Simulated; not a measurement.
# Charge state −2 of Ag_Al in AlN (P6_3mc), part 2 of 2

Wanted: the geometry of Ag_Al at charge −2 in AlN (P6_3mc), and the states that it brings. We take a cell of 72 host atoms with 1 Al taken out and 1 Ag put in.

Plane-wave PAW DFT, r2SCAN; relaxation and single points of a defect supercell at fixed charge in a uniform background.

So far: The starting structure; Geometry, r2SCAN.

**3. Levels and charges at this geometry**

Level of this step: plane-wave PAW DFT, r2SCAN; single point of a charged defect supercell on the structure relaxed with r2SCAN; PAW set soft_1.

The relaxed structure is kept and the sampling changed to a 2×2×2 shifted mesh. This run also reports how far each state near the gap is spread.

The sampling is now a 2×2×2 shifted mesh.

Contents of qm2.point/input.yaml:

```yaml
crystal:
  checkpoint: "../qm2.relax.run"
  host: checkpoint
total_charge: -2
basis:
  ecutwfc: 500
  xc_grid: 2
hamiltonian:
  xc: r2scan
  pseudopotentials: { kind: paw, paw: { folder: soft_1 } }
kpoints:
  mp_grid: { grid: [2, 2, 2], shift: [0.5, 0.5, 0.5] }
scf:
  occupations: { method: fermi_dirac, width: 0.01 }
  max_iter: 60
output:
  forces: true
  eigenvalues: true
  charged_corrections:
    epsilon: [4.49, 4.49, 4.72]
    static_epsilon: [8.15, 8.15, 9.65]
    defect_position: [0.444444, 0.555556, 0.499602]
  eigenstates: { localisation: true }
  populations: true
  band_densities: [{ bands: [v1, v1] }, { bands: [c1, c1] }]
  write_density: true
  write_potential: true
  volumetric_format: npy
  elf: true
checkpoint:
  read: "../qm2.relax.run"
  write: "../qm2.point.run"
  compress: false
  write_wavefunctions: false
  write_every: 100000
```

Started as:

```sh
$ dft run input.yaml --threads 4 --pin off --max-ram 15073MiB --backend cpu --events-out ev --progress --plain --runs-dir out
```

Numbers of over 12 decimals in the logs are rounded to 6 here.

Output:

```text
[...]
crystal.checkpoint: the structure is that of <dir>, a `relax` run, at its step 8: its result, under r2scan at a charge of -2 e; 72 atoms read, 0 with a starting moment; crystal.structure_sha256 for this input is
[...]
Crystal: 72 atoms, lattice volume = 748.907 Å³
Basis set: ecut = 500 eV, 18913 PW (Γ), exchange–correlation on 144×144×150 points (8 copies of the dense FFT grid, shifted against one another)
Bands: 225, of which v1, the nominal top of the filled ones, is band 153 counted from 1 (152 counted from 0)
Symmetry: 1 space group operations
[...]
k-points: 4 of 8 (time reversal used)
[...]
Stability of the state it starts from, as read at its close in the unpolarized treatment: not read negative (Ritz values of 1 − χ₀K, real part plus size of imaginary part, from 1.0 to 1.7, by its mixing steps under no symmetry)
[...]
SCF iter   6: F=-40463.775522 eV  HF=-40463.775522 eV  |F-HF|=1.55e-8  |Δ(HF+E_count)|=   3.44e-7  Δρ=3.08e-6  dr2=4.88e-8  dr2_τ=4.80e-9  ethr=3.27e-11  ⟨swp⟩=11.8  Hψ=6024  notcnv=0
SCF 1 converged in 6 iterations: F = -40463.775522 eV  dr2 = 4.88e-8
[...]
SCF converged after 6 iterations
Free energy (F): -40463.775522 eV
[...]
Internal energy: -40463.775522 eV  (E = F + TS)
E sigma→0 (E₀):  -40463.775522 eV
Fermi energy:    10.672458 eV
[...]
--- Forces (eV/Å), atoms counted from 1 ---
  atom   1  Al     0.01955701    -0.02356609    -0.02422651
  atom   2  Al    -0.03102539     0.00577166    -0.01792496
  [... 7 atoms left out ...]
  atom  10  Al    -0.01961756     0.00217393    -0.02808069
  atom  11  N     -0.02431224     0.03463445    -0.04122424
  [... 14 atoms left out ...]
  atom  26  Al    -0.01447479     0.02391961    -0.02502179
  [... 6 atoms left out ...]
  atom  33  Al     0.02770287    -0.01891843    -0.02234111
  atom  34  Ag     0.04359398    -0.02688469     0.03647872
  atom  35  N      0.07153226    -0.04163395     0.01401625
  [... 4 atoms left out ...]
  atom  40  N     -0.04460894     0.03255617     0.07488976
  [... 2 atoms left out ...]
  atom  43  N     -0.04162721    -0.00014682    -0.04165085
  [... 14 atoms left out ...]
  atom  58  Al    -0.02723029     0.00466371    -0.02459688
  [... 14 atoms left out ...]
  max |Σ_I F_I| component: 3.39e-2 eV/Å
[...]
F Makov-Payne    = n/a  (the rows are of the electrons' constant alone; dft place-levels tells what screens the charge)
[...]
--- Band table (eV) ---
[...]
[... further k-points left out ...]
--- Löwdin populations: 72 sites ---
  site symbol       q [e]
     0     Al      1.8806
     1     Al      1.9048
  [... 7 atoms left out ...]
     9     Al      1.9072
    10      N      6.1374
  [... 14 atoms left out ...]
    25     Al      1.9048
  [... 6 atoms left out ...]
    32     Al      1.8945
    33     Ag     18.1727
    34      N      6.1383
  [... 4 atoms left out ...]
    39      N      6.1202
  [... 2 atoms left out ...]
    42      N      6.1374
  [... 14 atoms left out ...]
    57     Al      1.9049
  [... 14 atoms left out ...]
  spilling = 0.008526 (of n_electrons = 306.000000)
--- Band densities, each state counted as filled ---
  window                                       electrons  max residual (eV)  cut levels
  bands: [v1, v1]                               2.000000             1.4e-9           0
  bands: [c1, c1]                               2.000000             9.1e-5           0
```

It took 98 s on 4 threads of Arm Neoverse V1, shared host; peak memory 4.1 GiB; 6.1 min of CPU time.

Under r2SCAN at a 2×2×2 shifted mesh the largest force component on this structure is 0.08 eV/Å.

States next to the filling edge at the first k-point, on the run's own zero (eigenstates.tsv). The participation number counts the atoms that a state is spread over, of 72; bands count from 0.

```tsv
spin	band	energy (eV)	occupation	participation	largest share on	share
both	147	6.933	2.00	19.2	N36	0.14
both	148	7.147	2.00	5.5	Ag34	0.39
both	149	7.248	2.00	6.2	Ag34	0.36
both	150	8.393	2.00	5.1	Ag34	0.37
both	151	8.493	2.00	5.5	Ag34	0.34
both	152	8.654	2.00	5.6	Ag34	0.31
both	153	13.031	0.00	60.9	Ag34	0.03
both	154	13.113	0.00	65.1	Ag34	0.03
both	155	13.169	0.00	64.0	N72	0.02
both	156	13.323	0.00	61.5	Al22	0.03
both	157	13.422	0.00	62.0	Al29	0.03
```

Under r2SCAN at the first k-point of a 2×2×2 shifted mesh, the highest filled state is spread over 6 of 72 atoms, and the lowest empty one, 4.38 eV above it, is spread over 61 of 72 atoms.

Löwdin populations of the atoms near the centre, and their excess over far atoms of the same element, which can also hold differences between inequivalent host sites (the log counts sites from 0):

```tsv
atom	distance from the centre (Å)	electrons	excess
Ag34	0.13	18.173	-
N35	2.15	6.138	0.053
N11	2.18	6.137	0.053
N43	2.18	6.137	0.053
N40	2.34	6.120	0.035
Al26	3.09	1.905	0.027
Al58	3.09	1.905	0.027
Al33	3.09	1.895	0.017
```

Smooth density of the highest filled band in the ac plane at fractional y = 0.556, through the centre, with atoms of Al and N and Ag within 0.45 Å of it.

Values in Å⁻³, 13 rows by 16 columns, each cell a mean:
```
0.00 0.00 0.00 0.00 0.00 0.00 0.00 0.00 0.00 0.00 0.00 0.00 0.00 0.00 0.00 0.00
0.00 0.00 0.00 0.00 0.00 0.00 0.00 0.00 0.00 0.00 0.00 0.00 0.00 0.00 0.00 0.00
0.00 0.00 0.00 0.00 0.00 0.00 0.01 0.00 0.00 0.00 0.00 0.00 0.00 0.00 0.00 0.00
0.00 0.00 0.00 0.00 0.00 0.00 0.01 0.01 0.01 0.00 0.00 0.00 0.00 0.00 0.00 0.00
0.00 0.00 0.00 0.00 0.00 0.00 0.00 0.00 0.00 0.00 0.00 0.00 0.00 0.00 0.00 0.00
0.00 0.00 0.00 0.00 0.01 0.03 0.09 0.11 0.07 0.02 0.00 0.00 0.00 0.00 0.00 0.00
0.00 0.00 0.00 0.01 0.02 0.03 0.26 0.34 0.10 0.02 0.01 0.00 0.00 0.00 0.00 0.00
0.00 0.00 0.00 0.01 0.02 0.01 0.01 0.00 0.00 0.01 0.01 0.00 0.00 0.00 0.00 0.00
0.00 0.00 0.00 0.00 0.00 0.00 0.00 0.00 0.00 0.00 0.00 0.00 0.00 0.00 0.00 0.00
0.00 0.00 0.00 0.00 0.00 0.00 0.00 0.00 0.00 0.00 0.00 0.00 0.00 0.00 0.00 0.00
0.00 0.00 0.00 0.00 0.00 0.00 0.00 0.00 0.00 0.00 0.00 0.00 0.00 0.00 0.00 0.00
0.00 0.00 0.00 0.00 0.00 0.00 0.00 0.00 0.00 0.00 0.00 0.00 0.00 0.00 0.00 0.00
0.00 0.00 0.00 0.00 0.00 0.00 0.00 0.00 0.00 0.00 0.00 0.00 0.00 0.00 0.00 0.00
```
Columns run along a (9.3 Å), rows up along c (10.0 Å). Atoms in or near the plane, at fractional coordinates: Al at (0.11, 0.50), N at (0.11, 0.19), Al at (0.11, 0.00), N at (0.11, 0.69), Ag at (0.44, 0.51), N at (0.44, 0.18), Al at (0.44, 0.99), N at (0.44, 0.73), Al at (0.78, 0.50), N at (0.78, 0.19), Al at (0.78, 0.00), N at (0.78, 0.69).

Smooth density of the lowest empty band in the ac plane at fractional y = 0.556, through the centre, with atoms of Al and N and Ag within 0.45 Å of it.

Ten steps, logarithmic in the rise over the least value, from '0' (0.02 × 1e-2 Å⁻³) to '9' (7.28 × 1e-2 Å⁻³), each cell a mean:
```
21111111111111110011112222
13333100023333200012221110
34443211234444211122222233
54433222334443322222233455
54211233333332222210024566
42442123214444122113323566
25775123237996123236653454
15775234326885134336763232
13553244432322455423542122
21123445544334555432111222
32123444443554455442012233
32112333315763233321002222
11101100013552100010001111
01111000014553100001100000
12221000013443100011111011
22222111122222222211111222
21111222221012233321001233
11232122211221233212321232
14564111114653122125652111
04664111114664011136652011
12553111113442011124541222
32111122211111122111112344
43101222222112222211023444
43101222221011221111013444
```
Columns run along a (9.3 Å), rows up along c (10.0 Å). Atoms in or near the plane, at fractional coordinates: Al at (0.11, 0.50), N at (0.11, 0.19), Al at (0.11, 0.00), N at (0.11, 0.69), Ag at (0.44, 0.51), N at (0.44, 0.18), Al at (0.44, 0.99), N at (0.44, 0.73), Al at (0.78, 0.50), N at (0.78, 0.19), Al at (0.78, 0.00), N at (0.78, 0.69).

ELF in the ac plane at fractional y = 0.556, through the centre, with atoms of Al and N and Ag within 0.45 Å of it. It is the smooth field of the valence electrons, not physical close to the nuclei.

Ten even steps from '_' (0.02) to '@' (0.86), each cell a mean:
```
%%--____..##%%%%%%**______::##%%%%%%++______++%%%%%%
##==____--**##%%##**..____--**##%%##++..__..++##%%%%
++::____..==++**==::........--++**++--..__..--++****
..________..::::..::==++++--..::::::..______..::==--
::--======::....--**%%%%%%%%++..__..--==++==--......
**%%%%%%%%##--..++@@%%==**@@%%--..++%%%%%%%%%%++..::
@@@@**++%%@@++..++@@%%::==@@%%--::##@@##==##@@##::--
%%%%==::%%@@++..--##%%%%%%%%**::::##@@**::**@@##::--
**@@@@%%@@##--__..::--------::....++%%@@%%@@%%++....
--##@@@@%%==..__..::::----::....__::**@@@@%%++::____
....::::::......::--++****==--........::::::..::::::
++..______--==::..==**@@##++::..--==..______--**####
%%--____..**##==..::++****==..::**##==______++%%%%%%
##==____--####**--..--====::..==####**::__..**%%%%%%
++::____::++****--....::....::==****==..__..--++****
::________::--==::..________..--==--..______..::====
::--====--::......::--------::......::--====--......
##%%%%%%%%##--..--##%%%%%%%%**::..==##%%%%%%%%++..::
@@@@**++@@@@++..++@@@@**##@@%%==::##@@%%==##@@##::--
%%%%==::%%@@++..++@@%%::==%%%%--::**@@**..**@@##::--
**@@%%%%@@##--..--##@@%%%%@@**::..==%%@@%%@@%%++..::
--##@@@@%%==..__..==%%@@@@##--____::++%%@@@@**::____
..::::::::..::::....--====::..::::....::::::....::::
++________==******--______..==******::__..__::******
```
Columns run along a (9.3 Å), rows up along c (10.0 Å). Atoms in or near the plane, at fractional coordinates: Al at (0.11, 0.50), N at (0.11, 0.19), Al at (0.11, 0.00), N at (0.11, 0.69), Ag at (0.44, 0.51), N at (0.44, 0.18), Al at (0.44, 0.99), N at (0.44, 0.73), Al at (0.78, 0.50), N at (0.78, 0.19), Al at (0.78, 0.00), N at (0.78, 0.69).

From the caveats of place-levels on the r2SCAN run of this state at a 2×2×2 shifted mesh, each cut to its opening words:

- charge −2: it parts from the run at its places by a charge that spreads by about 1.4 Å along one vector (1.4 Å or more is wide), by its potential at epsilon [4.49, 4.49, [...]

**4. Summary of results**

```json
{
 "charge": "−2",
 "total moment": "none, the run has no spin polarisation",
 "energy gained in the first finished relaxation of this state as set up": "5.87 eV, from the randomly displaced start",
 "largest displacement from the ideal sites": "0.45 Å",
 "neighbours of Ag34": "N 2.21, N 2.21, N 2.21, N 2.22, Al 2.99, Al 2.99, Al 3.01 Å",
 "move of Ag34 off its site": "0.14 Å",
 "highest filled state at the first k-point": "spread over 6 of 72 atoms",
 "lowest empty state at the first k-point": "4.38 eV above it, spread over 61 of 72 atoms"
}
```

What this shows: At charge −2 the cell relaxes by 5.87 eV from its start (a figure that depends in part on that start) in its first finished relaxation; after the last one (r2SCAN) atoms stand up to 0.45 Å from the ideal sites; at the first k-point the highest filled state is spread over 6 of 72 atoms and the lowest empty one lies 4.38 eV above it. place-levels (r2SCAN) holds charge −2 at 0 μB, and puts (−1/−2) at 2.11 eV above the valence top, with a gap of 4.88 eV. The energy fell by 5.871 eV from the randomly displaced start; against the sites as typed, N40 ends farthest off, by 0.45 Å, once the mean shift is taken out. Against a neutral run at the same places, place-levels reads the difference in charge as wide (1.41 Å where it is widest against the cell, wide from 1.40 Å); the carrier so read can be that of either run. Limits: r2SCAN makes the gap too small and tends to spread out bound carriers; spin–orbit coupling, which can matter with heavy atoms, is left out.

[Logs are printed without paths, hosts, clocks, repeated set-up lines and the standing remarks that a program may print on its own settings, such as how far it seeks lower states.]

[Hosts, paths, dates, database ids (printed as entryN), source tags and the programs' standing remarks are cut or masked in the printed files.]

[A defect's name tells the site on which it was built; relaxed atoms can leave that site.]

[For some hosts the program warned that the k-mesh of the response run may be too coarse for force constants and the static dielectric constant; such warnings are not shown here.]
